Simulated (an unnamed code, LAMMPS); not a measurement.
# Mg2+ TFSI- in ethylene carbonate at 400 K (121 atoms): cheaper and dearer calculations compared

Aim: see how far forces, energy, pressure and gap of Mg2+ TFSI- in ethylene carbonate at 400 K (121 atoms) move when the settings change, and what each change costs. A setting counts as converged where the r.m.s. difference of forces stays under 1 % of the r.m.s. force.

Method: Kohn-Sham DFT, PBE+D4, PAW (set soft_2), plane waves, in the unnamed code.

**1. The starting structure**

The cell holds 121 atoms: 2 N, 4 S, 35 O, 31 C, 12 F, 36 H and 1 Mg. Cell: a = 11.328 Å, b = 11.328 Å, c = 11.328 Å, α = 90.0°, β = 90.0°, γ = 90.0°. 9 ethylene carbonate, 1 Mg2+, 2 TFSI- placed at random, at 1.57 g/cm³; overlaps pushed apart, then 10 ps at 550 K with divalent ions of Li, Roberts, Chakravorty and Merz (J. Chem. Theory Comput. 9, 2733 (2013)); MMFF94 bonds, angles, torsions, charges and radii (Halgren, J. Comput. Chem. 17, 490 (1996)) in harmonic and 12-6 forms; charges of ions scaled by 0.8. Snapshot after 30 ps at 400 K and fixed volume.

Limits known from the start: The network of contacts between molecules at the start is that of the classical potential that made the cell, and needn't be the one that DFT or experiment would give. The density was typed from a rule of thumb and may lie off the real one at this temperature. Only the Γ point is sampled in the main run, in a cell whose shortest periodic width is 11 Å.

**2. The classical run that made the cell**

A classical potential supplies the starting structure, since it reaches far longer times than DFT.

This step: classical MD, divalent ions of Li, Roberts, Chakravorty and Merz (J. Chem. Theory Comput. 9, 2733 (2013)); MMFF94 bonds, angles, torsions, charges and radii (Halgren, J. Comput. Chem. 17, 490 (1996)) in harmonic and 12-6 forms; charges of ions scaled by 0.8 (LAMMPS 22 Jul 2025 - Update 4).

in.lmp

```
# Mg2+ TFSI- in ethylene carbonate
units real
atom_style full
boundary p p p
bond_style harmonic
angle_style harmonic
dihedral_style opls
improper_style harmonic
special_bonds lj 0 0 0.5 coul 0 0 0.75
read_data data.lmp
neigh_modify delay 0 every 1 check yes one 4000
comm_modify cutoff 12.0
timestep 0.5
thermo_style custom step time temp pe press density
thermo_modify norm yes
# push overlapping molecules apart
pair_style soft 2.6
pair_coeff * * 0.0
variable a equal ramp(1,60)
fix ad all adapt 1 pair soft a * * v_a
velocity all create 550 668441 mom yes dist gaussian
fix lim all nve/limit 0.03
fix lan all langevin 550 550 50 668442 zero yes
thermo 1000
run 3000 post no
unfix ad
pair_style lj/cut/coul/long 9.0
pair_modify mix arithmetic tail yes
pair_coeff 1 1 0.0721 3.5530   # N
pair_coeff 2 2 0.2681 3.4180   # S
pair_coeff 3 3 0.0763 3.0960   # O
pair_coeff 4 4 0.0678 3.3680   # C
pair_coeff 5 5 0.0801 2.5590   # F
pair_coeff 6 6 0.0763 2.9870   # O
# [... 22 lines left out ...]
compute msd all msd com yes
thermo 7500
fix md all nvt temp 400 400 100
run 30000 post no
print "== T400: mean square displacement over the hold $(c_msd[4]:%.2f) A^2"
unfix md
uncompute msd
write_dump all custom T400.dump id type xs ys zs modify sort id
```

Launch:

```
> lmp -in in.lmp -log none -nocite
```

Numbers of over 12 decimals in the logs are rounded to 6 here.

Log:

```text
LAMMPS (22 Jul 2025 - Update 4)
Reading data file ...
  orthogonal box = (0 0 0) to (11.32832 11.32832 11.32832)
  121 atoms
  orthogonal box = (0 0 0) to (11.32832 11.32832 11.32832)
  118 bonds
  203 angles
  219 dihedrals
  9 impropers
WARNING: Bond/angle/dihedral extent > half of periodic box length
   Step          Time           Temp          PotEng         Press         Density
         0   0              550            0.88202474    -4076.7672      1.5729998
      1000   500            511.82789      2.1302368      28513.353      1.5729998
      2000   1000           535.68261      1.8812172      8770.2136      1.5729998
[... 45 lines left out ...]
WARNING: Bond/angle/dihedral extent > half of periodic box length
   Step          Time           Temp          PotEng         Press         Density
[... 2 lines left out ...]
     30000   29000          365.86352     -2.3510191      1927.7708      1.5729998
     37500   36500          427.69493     -2.3492291      887.2718       1.5729998
     45000   44000          445.57141     -2.3040069     -1185.2207      1.5729998
     47000   46000          422.33611     -2.4188231     -3929.953       1.5729998
WARNING: Bond/angle/dihedral extent > half of periodic box length
== T400: mean square displacement over the hold 5.35 A^2
```

The input also reads data.lmp (atoms, bonds and types; not printed here).

**3. Plane-wave single point**

The first run fixes the reference, at a cutoff of 420 eV.

input.yaml

```yaml
crystal:
  lattice:
    - [11.32832, 0.0, 0.0]
    - [0.0, 11.32832, 0.0]
    - [0.0, 0.0, 11.32832]
  atoms:
    - { symbol: "N", position: [0.26212, 0.10548, 0.68438] }
    - { symbol: S, position: [0.38684, 0.09842, 0.6221] }
    - { symbol: O, position: [0.48225, 0.03356, 0.68116] }
    - { symbol: O, position: [0.37021, 0.06868, 0.49934] }
    - { symbol: C, position: [0.42971, 0.25692, 0.63206] }
    - { symbol: F, position: [0.34026, 0.33832, 0.6181] }
    - { symbol: F, position: [0.49687, 0.28978, 0.53654] }
    - { symbol: F, position: [0.48362, 0.29115, 0.73479] }
    - { symbol: S, position: [0.27906, 0.14291, 0.81886] }
    - { symbol: O, position: [0.24317, 0.26492, 0.82921] }
    - { symbol: O, position: [0.38718, 0.10613, 0.87335] }
    - { symbol: C, position: [0.15977, 0.04528, 0.88298] }
    - { symbol: F, position: [0.05747, 0.04796, 0.81741] }
    - { symbol: F, position: [0.1346, 0.08134, 0.99926] }
    - { symbol: F, position: [0.19346, 0.9346, 0.89114] }
    - { symbol: "N", position: [0.60529, 0.69455, 0.53592] }
    - { symbol: S, position: [0.68138, 0.58953, 0.47348] }
    - { symbol: O, position: [0.80347, 0.57199, 0.50452] }
    - { symbol: O, position: [0.61884, 0.4759, 0.46169] }
    - { symbol: C, position: [0.68894, 0.65431, 0.32408] }
    - { symbol: F, position: [0.73764, 0.58652, 0.23974] }
    - { symbol: F, position: [0.74443, 0.75894, 0.32644] }
    - { symbol: F, position: [0.58161, 0.68258, 0.27636] }
    - { symbol: S, position: [0.64042, 0.70898, 0.66995] }
    - { symbol: O, position: [0.57397, 0.79793, 0.73512] }
    - { symbol: O, position: [0.76143, 0.7403, 0.70049] }
    - { symbol: C, position: [0.59856, 0.56016, 0.72294] }
    - { symbol: F, position: [0.49583, 0.5202, 0.66716] }
    - { symbol: F, position: [0.57015, 0.56713, 0.83524] }
    - { symbol: F, position: [0.68082, 0.47665, 0.72334] }
    - { symbol: O, position: [0.64096, 0.12078, 0.85934] }
    - { symbol: C, position: [0.65663, 0.21941, 0.90922] }
    [... 83 atom lines left out ...]
    - { symbol: O, position: [0.37456, 0.6973, 0.9416] }
    - { symbol: H, position: [0.37682, 0.50538, 0.83982] }
    - { symbol: H, position: [0.21819, 0.48169, 0.85419] }
    - { symbol: H, position: [0.36523, 0.54903, 0.04452] }
    - { symbol: H, position: [0.22028, 0.62593, 0.0158] }
    - { symbol: Mg, position: [0.59268, 0.96614, 0.80735] }
kpoints:
  mp_grid: { grid: [1, 1, 1] }
hamiltonian:
  xc: pbe
  dispersion: d4
scf:
  occupations: { method: gaussian, width: 0.05 }
output:
  forces: true
  stress: true
  populations: true
  dos:
    method: { smearing: { sigma: 0.08 } }
    de: 0.1
    projected: { site_lists: { C: [C], F: [F], H: [H], Mg: [Mg], "N": ["N"] } }
  eigenvalues: true
  write_density: true
  write_potential: true
  volumetric_format: npy
  elf: true
```

Launch:

```
> dft run input.yaml --threads 4 --pin off --max-ram 8192MiB --backend cpu --events-out ev --progress --plain --runs-dir out
```

Log:

```text
Engine: dft, x86_64-unknown-linux-gnu
Pseudopotentials: kind: paw
Pseudopotential: N, paw, valence charge 5, recommended cutoff 420 eV (normal), N.paw
Pseudopotential: S, paw, valence charge 6, recommended cutoff 420 eV (normal), S.paw
Pseudopotential: O, paw, valence charge 6, recommended cutoff 420 eV (normal), O.paw
Pseudopotential: C, paw, valence charge 4, recommended cutoff 420 eV (normal), C.paw
Pseudopotential: F, paw, valence charge 7, recommended cutoff 420 eV (normal), F.paw
Pseudopotential: H, paw, valence charge 1, recommended cutoff 420 eV (normal), H.paw
Pseudopotential: Mg, paw, valence charge 10, recommended cutoff 420 eV (normal), Mg.paw
[... 5 lines on functional and potentials left out ...]
Crystal: 121 atoms, lattice volume = 1453.773 Å³
Basis set: ecut = 420 eV, 28425 PW (Γ), exchange–correlation on 160×160×160 points (8 copies of the dense FFT grid, shifted against one another)
Bands: 370, of which v1, the nominal top of the filled ones, is band 249 counted from 1 (248 counted from 0)
Symmetry: 1 space group operations
Space group: P1 (ITA 1), of the structure as read, at distance tolerance 1.1e-4 Å
k-points: 1
[... 15 lines on functional and potentials left out ...]
Initial density: superposition of atomic densities (neutral atoms: chi_scale 0, normalization atom), corrected by the library's trained network
Initial wavefunctions: pseudopotential atomic-orbital guess
Functional: x = pbe(κ = 0.804, μ = 0.219515), c = pbe(β = 0.066725)
SCF iter   1: F=—  HF=-44184.448641 eV  |F-HF|=—  |Δ(HF+E_count)|=         —  Δρ=6.78e-3  dr2=6.25e-1  ethr=1.77e-3  ⟨swp⟩=7.0  Hψ=1715  notcnv=0  defer=25
preconditioner: auto → Resta (q_TF=auto, 2.282 Å⁻¹)  ε∞=2.6  [insulator: Δε(μ)=4.287 eV  Ē_g=16.994 eV  σ=0.050 eV  W_gap=1.00  n_scr=256 (ndim 8)  ℏωp=21.4 eV  f_vac=0.291  D(μ)=0.00/eV (n_scr^D=0)  ε∞_Penn≈2.6]
SCF iter   2: F=—  HF=-44184.297844 eV  |F-HF|=—  |Δ(HF+E_count)|=   1.51e-1  Δρ=3.57e-3  dr2=1.50e-1  ethr=1.26e-4  ⟨swp⟩=2.0  Hψ=637  notcnv=0  defer=116
SCF iter   3: F=—  HF=-44184.283958 eV  |F-HF|=—  |Δ(HF+E_count)|=   1.39e-2  Δρ=1.65e-3  dr2=5.13e-2  ethr=3.01e-5  ⟨swp⟩=2.0  Hψ=469  notcnv=0  defer=116
SCF iter   4: F=—  HF=-44184.274073 eV  |F-HF|=—  |Δ(HF+E_count)|=   9.89e-3  Δρ=5.76e-4  dr2=6.09e-3  ethr=1.03e-5  ⟨swp⟩=2.0  Hψ=469  notcnv=0  defer=116
SCF iter   5: F=—  HF=-44184.272914 eV  |F-HF|=—  |Δ(HF+E_count)|=   1.16e-3  Δρ=3.36e-4  dr2=1.69e-3  ethr=1.22e-6  ⟨swp⟩=2.0  Hψ=677  notcnv=0  defer=115
SCF iter   6: F=—  HF=-44184.272528 eV  |F-HF|=—  |Δ(HF+E_count)|=   3.86e-4  Δρ=9.79e-5  dr2=1.44e-4  ethr=3.39e-7  ⟨swp⟩=2.0  Hψ=483  notcnv=0  defer=115
SCF iter   7: F=—  HF=-44184.272533 eV  |F-HF|=—  |Δ(HF+E_count)|=   5.05e-6  Δρ=4.40e-5  dr2=2.55e-5  ethr=2.90e-8  ⟨swp⟩=2.0  Hψ=477  notcnv=0  defer=115
SCF iter   8: F=—  HF=-44184.270410 eV  |F-HF|=—  |Δ(HF+E_count)|=   2.12e-3  Δρ=2.18e-5  dr2=6.21e-6  ethr=5.11e-9  ⟨swp⟩=2.0  Hψ=486  notcnv=0  defer=115
SCF iter   9: F=—  HF=-44184.270409 eV  |F-HF|=—  |Δ(HF+E_count)|=   6.15e-7  Δρ=5.96e-6  dr2=5.69e-7  ethr=1.25e-9  ⟨swp⟩=2.0  Hψ=476  notcnv=0  defer=115
SCF iter  10: F=—  HF=-44184.270409 eV  |F-HF|=—  |Δ(HF+E_count)|=   3.12e-8  Δρ=3.76e-6  dr2=1.92e-7  ethr=2.01e-11  ⟨swp⟩=18.0  Hψ=3332  notcnv=0
SCF iter  11: F=-44184.270409 eV  HF=-44184.270409 eV  |F-HF|=2.44e-9  |Δ(HF+E_count)|=   3.19e-8  Δρ=9.92e-7  dr2=1.53e-8  ethr=2.01e-11  ⟨swp⟩=10.0  Hψ=2344  notcnv=0
SCF 1 converged in 11 iterations: F = -44184.270409 eV  dr2 = 1.53e-8
  greatest PAW one-centre occupation: 1.000 electrons in one spin orbital (limit 2), on the Mg atom at site 120 (counted from 0), in its partial waves of l = 0
WARN: The input density's exchange-correlation potential varies sharply where the density is thin. Do not read a vacuum level from v_tot or v_xc, or from such a field of the output density. On a cell that repeats whose density bears no net charge and no dipole along the vacuum's axis use v_es (v_loc + v_h of the components); [...]
SCF converged after 11 iterations
Free energy (F): -44184.270409 eV
Harris-Foulkes:  -44184.270409 eV  (|F-HF|=2.44e-9)
Internal energy: -44184.270409 eV  (E = F + TS)
E sigma→0 (E₀):  -44184.270409 eV
Fermi energy:    2.012860 eV
--- Per-component energies (eV) ---
  E_band       = -4650.191656
  E_kinetic    = 12739.322361
  E_local      = -52210.334893  (includes V_loc(G=0)·N_el)
  E_nonlocal   = 3756.597074
  E_hartree    = 20362.763206
  E_xc         = -5863.825903
  E_vxc        = -7288.866800  (∫ρ·V_xc dr)
  E_paw        = -13992.227991  (= ΣΔE_a)
  E_vpaw       = -2372.497502  (= ΣTr[D̂ρ^β])
  E_aug_tail   = 0.060712  (compensation charges beyond the density's cutoff)
  E_ewald      = -8969.027310
  E_disp       = -7.597663  (pairwise vdW)
  E_smearing   = -0.000000  (= −TS)
  E_closure    = -0.000000  (closes the sum)
  Σ components = -44184.270409   (vs F -44184.270409, Δ=0.00e0)
--- Forces (eV/Å), atoms counted from 1 ---
  atom   1  N      0.63447691    -0.76998128    -0.44382330
  atom   2  S     -0.01099408    -1.03805618    -0.29599457
  atom   3  O     -0.79679259     0.67082425    -0.69776959
  atom   4  O      0.11478461     0.35090223    -0.19212070
  atom   5  C      0.64393646     3.56909429    -1.13803857
  atom   6  F     -0.70763113    -1.21432537     0.45019526
  atom   7  F      0.78134728    -1.27824780     0.68905238
  atom   8  F     -0.13858436    -1.09598033    -1.24775286
  atom   9  S     -1.38893649     0.25423500     0.68275901
  atom  10  O     -0.52047583     0.22910563     0.84746410
  atom  11  O      0.14598413    -0.01117702     0.82965187
  atom  12  C     -1.30162192     0.25113374     1.01105283
  atom  13  F      1.07855177     0.53875917     0.87786351
  atom  14  F      0.12105566     0.02505644    -1.39026640
[...]
atom 120  H      0.73276166    -0.09852342     0.20428014
  atom 121  Mg    -0.74676975    -0.78324531     0.02952504
  max |Σ_I F_I| component: 8.41e-5 eV/Å
--- Stress (GPa, compression-positive) ---
        1.809295      -1.252451      -0.872498
       -1.252452       1.979209       0.160120
       -0.872498       0.160120       2.802269
  P = ⅓ Tr σ = 2.1969 GPa (21.969 kbar)
--- Band table (eV) ---
  k-point 0: bands = ["-72.8375", "-39.6150", "-39.6032", "-39.5862", [... 354 levels ...], "11.1232", "11.1967", "11.2140", "11.2299", "11.2536", "11.2998", "11.3603", "11.3734", "11.4262", "11.4821", "11.5850", "11.6029"]
--- Löwdin populations: 121 sites ---
  site symbol       q [e]
     0      N      5.8691
     1      S      3.7956
     2      O      6.7802
[...]
120     Mg      8.3800
  spilling = 0.014073 (of n_electrons = 498.000000)
```

It took 21 s on 4 threads of Intel Xeon Platinum 8375C at 2.90GHz (Ice Lake), shared host; peak memory 2 GiB; 75 s of CPU time.

The program notes that the exchange-correlation potential is rough where the density is thin.

Numbers from this run:

| Quantity | Value |
| --- | --- |
| free energy | -44184.2704 eV |
| free energy per atom | -365.1593 eV/atom |
| SCF cycles | 11 |
| pressure | 2.197 GPa |
| r.m.s. force component | 1.189 eV/Å |
| longest force | 5.806 eV/Å |
| Fermi energy | 2.013 eV |
| gap (highest filled to lowest empty level) | 4.364 eV |
| spilling of the projection | 0.01407 |

The r.m.s. force component of 1.2 eV/Å and the pressure of 2.2 GPa set the scale for the differences below.

**4. K-mesh 2×2×2**

A denser mesh tests the sampling of the Brillouin zone.

input.yaml: that of step 3 with these lines changed.

```diff
@@ -8,3 +8,3 @@
 kpoints:
-  mp_grid: { grid: [1, 1, 1] }
+  mp_grid: { grid: [2, 2, 2] }
 hamiltonian:
@@ -23,5 +23 @@
   eigenvalues: true
-  write_density: true
-  write_potential: true
-  volumetric_format: npy
-  elf: true
```

Log:

```text
[...]
Crystal: 121 atoms, lattice volume = 1453.773 Å³
Basis set: ecut = 420 eV, 28425 PW (Γ), exchange–correlation on 160×160×160 points (8 copies of the dense FFT grid, shifted against one another)
Bands: 370, of which v1, the nominal top of the filled ones, is band 249 counted from 1 (248 counted from 0)
Symmetry: 1 space group operations
[...]
k-points: 8
[...]
SCF iter   1: F=—  HF=-44184.449155 eV  |F-HF|=—  |Δ(HF+E_count)|=         —  Δρ=6.78e-3  dr2=6.25e-1  ethr=1.77e-3  ⟨swp⟩=6.5  Hψ=13099  notcnv=0  defer=576
[...]
SCF iter  10: F=—  HF=-44184.270216 eV  |F-HF|=—  |Δ(HF+E_count)|=   3.24e-8  Δρ=3.79e-6  dr2=1.94e-7  ethr=1.15e-10  ⟨swp⟩=2.0  Hψ=4000  notcnv=0  defer=905
SCF iter  11: F=-44184.270216 eV  HF=-44184.270216 eV  |F-HF|=2.25e-9  |Δ(HF+E_count)|=   3.21e-8  Δρ=9.87e-7  dr2=1.52e-8  ethr=2.01e-11  ⟨swp⟩=14.2  Hψ=17804  notcnv=0
SCF 1 converged in 11 iterations: F = -44184.270216 eV  dr2 = 1.52e-8
[...]
SCF converged after 11 iterations
Free energy (F): -44184.270216 eV
[...]
Internal energy: -44184.270216 eV  (E = F + TS)
E sigma→0 (E₀):  -44184.270216 eV
Fermi energy:    2.010787 eV
[...]
Σ components = -44184.270216   (vs F -44184.270216, Δ=0.00e0)
--- Forces (eV/Å), atoms counted from 1 ---
  atom   1  N      0.63359634    -0.76789632    -0.44236077
  atom   2  S     -0.01178714    -1.04171568    -0.29813036
  atom   3  O     -0.79741630     0.66899475    -0.69815291
  atom   4  O      0.11363394     0.35279491    -0.19170844
[...]
atom 121  Mg    -0.74678522    -0.78337648     0.02962914
  max |Σ_I F_I| component: 8.28e-5 eV/Å
--- Stress (GPa, compression-positive) ---
        1.803161      -1.252755      -0.873276
       -1.252756       1.978112       0.160648
       -0.873275       0.160648       2.798294
  P = ⅓ Tr σ = 2.1932 GPa (21.932 kbar)
--- Band table (eV; the first three rows and the last of 8) ---
[...]
--- Löwdin populations: 121 sites ---
  site symbol       q [e]
     0      N      5.8692
     1      S      3.7955
     2      O      6.7802
[...]
120     Mg      8.3796
  spilling = 0.014073 (of n_electrons = 498.000000)
```

The job ended after 2 min (4 threads; peak memory 6.3 GiB).

The program notes that it cut back its work space to fit the memory limit.

Forces differ from the reference by 0.87 meV/Å r.m.s., 0.073 % of their size, well within a tolerance of 1 %; the gap by -0.010 eV. It took 2 min and 11 cycles; the reference's time can't be set against it, since the two runs asked for unlike analyses.

[end of part 1 of 3]

[Logs are printed without paths, hosts, clocks, repeated set-up lines and the standing remarks that a program may print on its own settings, such as how far it seeks lower states.]

[Hosts, paths, dates, database ids (printed as entryN), source tags and the programs' standing remarks are cut or masked in the printed files.]

[The MMFF94 radii named for the starting cell were scaled by 0.96; in molecules described by MMFF94, hydrogen bound to N, O or S took a small fixed 12-6 site in their place.]
